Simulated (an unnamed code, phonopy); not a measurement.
Entries from a set of simulations; values are calculated unless marked as measured.

## How C (Diamond, Fd-3m) expands on warming

Symmetry: Fd-3m, No. 227, cubic system. Conventional cell: a = 3.560 Å, b = 3.560 Å, c = 3.560 Å, α = 90.00°, β = 90.00°, γ = 90.00°. Nearest to C lie 4 C at 1.54 Å.

```yaml
method: DFT r2SCAN, scalar-relativistic, plane waves, PAW
program: the unnamed code and phonopy 4.10.0
settings_of_one_run: cutoff 580 eV, 12×12×12 k-mesh, fixed occupations, highest temperature 1200 K, menu sort level, 4×4×4 q-mesh
cost: 4 runs, 8.1 min in all on 4 threads of Arm Neoverse V2, shared host (the runs of this entry)
notes: The program’s warnings: thermal expansion settings.
settings_of_these_figures: r2SCAN, 580 eV, k 12×12×12, q 4×4×4
volume_expansion_coefficient_at_298_k: 3.278 1e-6/K
c_p_at_298_k: 6.164 J/mol-atom/K
entropy_at_298_k: 2.364 J/mol-atom/K
isothermal_bulk_modulus_at_298_k: 438.8 GPa
grueneisen_parameter_at_298_k: 0.8024
volume_at_298_k: 5.706 Å³/atom
principal_linear_expansion_coefficients_at_298_k: 1.093, 1.093, 1.093 1e-6/K
```

Near room temperature C (Diamond) expands by 3.28 × 10⁻⁶/K in volume by r2SCAN, with C_P = 6.16 J/(mol K) per mole of atoms and B_T = 439 GPa. C_P at room temperature is 25 % of the classical 3R an atom, so the stiffest modes are still partly frozen out.

[Logs are printed without paths, hosts, clocks, repeated set-up lines and the standing remarks that a program may print on its own settings, such as how far it seeks lower states.]

[Hosts, paths, dates, database ids (printed as entryN), source tags and the programs' standing remarks are cut or masked in the printed files.]

[A step with changed settings may run another functional than the one named; its input shows which.]
